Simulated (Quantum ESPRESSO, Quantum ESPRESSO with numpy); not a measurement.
# CdBr2: |S| of electrons against n = N_ionised, fitted and tested on a withheld row

The database entry behind the starting cell has ideal inner coordinates that were not refined, so it need not match the best structure at ambient conditions.

System: CdBr2, 1 Cd and 2 Br in the cell, space group R-3m. Cell as run: a = 6.501, b = 6.501, c = 6.501 Å, angles 35.1, 35.1, 35.1°, 3 atoms. From the study “CdBr2: polar coupling, polarons and model mobilities”.

Method: DFT LDA, scalar-relativistic, plane waves, GBRV ultrasoft pseudopotentials (Quantum ESPRESSO 7.5). Settings shared by all rows: cutoff 40 Ry, fixed occupations. The relaxation-time mobilities include in-scattering, computed again from the inputs after a first pass without it. The continuum model cannot tell whether a carrier traps itself on a few atoms, as holes do in many halides and oxides. Two models stand side by side: the polaron model dresses the carrier and counts polar modes alone, while the relaxation-time model keeps the bare mass and adds acoustic and impurity scattering, so their mobilities need not agree. Hellwarth's formula also reads low where kT is well under the phonon energy, by about 3kT/2ħω. These are closed-form models on parabolic, isotropic bands, good for trends.

Parabolic valleys; elastic rates added, polar scattering with in-scattering (Rode's ladder).

The table, with one value held back:

| n = N_ionised (cm⁻³) | \|S\| of electrons (μV/K) |
| --- | --- |
| 1.000e15 | 899 |
| 1.000e16 | ? |
| 1.000e17 | 511 |
| 1.000e18 | 326 |
| 1.000e19 | 151 |
| 1.000e20 | 44 |

Fit the rows given and predict the |S| of electrons at n = N_ionised = 1.000e16 cm⁻³.

**Law.** For a non-degenerate semiconductor the Seebeck coefficient moves by (k/e) ln 10 = 198 μV/K for each decade of carriers, a straight line in log10 n. Only rows with |S| over 200 μV/K (a picked bound, near the onset of degeneracy) and past any maximum of |S| are used. In symbols, S = c0 + c1 log10 n, with |S| of electrons in μV/K.

**Fit.** Least squares on 3 rows: the means are 16.6667 for log10 n and 578.667 for the value; the sums about the means are Sxx = 4.66667 and Sxy = -893.333. So c1 = Sxy/Sxx = -191.43 and c0 = 578.667 − c1 × 16.6667 = 3769.14.

| n = N_ionised (cm⁻³) | log10 n | computed | fit | computed − fit |
| --- | --- | --- | --- | --- |
| 1.000e15 | 15 | 899 | 897.7 | 1.3 |
| 1.000e17 | 17 | 511 | 514.8 | -3.8 |
| 1.000e18 | 18 | 326 | 323.4 | 2.6 |

The slope is -191 μV/K a decade, 96 % of the non-degenerate 198.

**Prediction.** At n = N_ionised = 1.000e16 cm⁻³, log10 n = 16, so the law predicts 706.3 μV/K. The computed value is 702 μV/K, 4.3 below the prediction (0.6 % of it). The row lies between fitted rows, so this is an interpolation.

Wall times in the study that this comes from, which may hold more runs than are used here (LDA, CdBr2, 3 atoms, cutoff 40 Ry), on shared hosts:

| program | run | k-mesh | dense mesh | hardware | runs | wall time |
| --- | --- | --- | --- | --- | --- | --- |
| Quantum ESPRESSO's pw.x | SCF | 6×6×6 | – | 4 MPI ranks of Arm Neoverse V1 | 2 | 19 s each |
| Quantum ESPRESSO's pw.x | cell relaxation | 6×6×6 | – | 4 MPI ranks of Arm Neoverse V1 | 1 | 4.3 min |
| Quantum ESPRESSO's pw.x | states at fixed density | 12×12×12 | 12×12×12 | 4 MPI ranks of Arm Neoverse V1 | 1 | 90 s |
| Quantum ESPRESSO's pw.x | bands at fixed density | – | – | 4 MPI ranks of Arm Neoverse V1 | 10 | 3.6 to 97 s each |
| Quantum ESPRESSO's pw.x | relaxation of atoms | 6×6×6 | – | 4 MPI ranks of Arm Neoverse V1 | 6 | 57 s to 2.8 min each |
| Quantum ESPRESSO's ph.x | phonons by linear response | 6×6×6 | – | 4 MPI ranks of Arm Neoverse V1 | 1 | 7.7 min |
| Quantum ESPRESSO's dynmat.x | zone-centre modes, IR and Raman | 6×6×6 | – | 1 thread of Arm Neoverse V1 | 3 | 0.47 to 0.48 s each |

Each time is that of one step. Some steps read the files of earlier runs, which need not all be listed here.

[Hosts, paths, dates, database ids (printed as entryN), source tags and the programs' standing remarks are cut or masked in the printed files.]
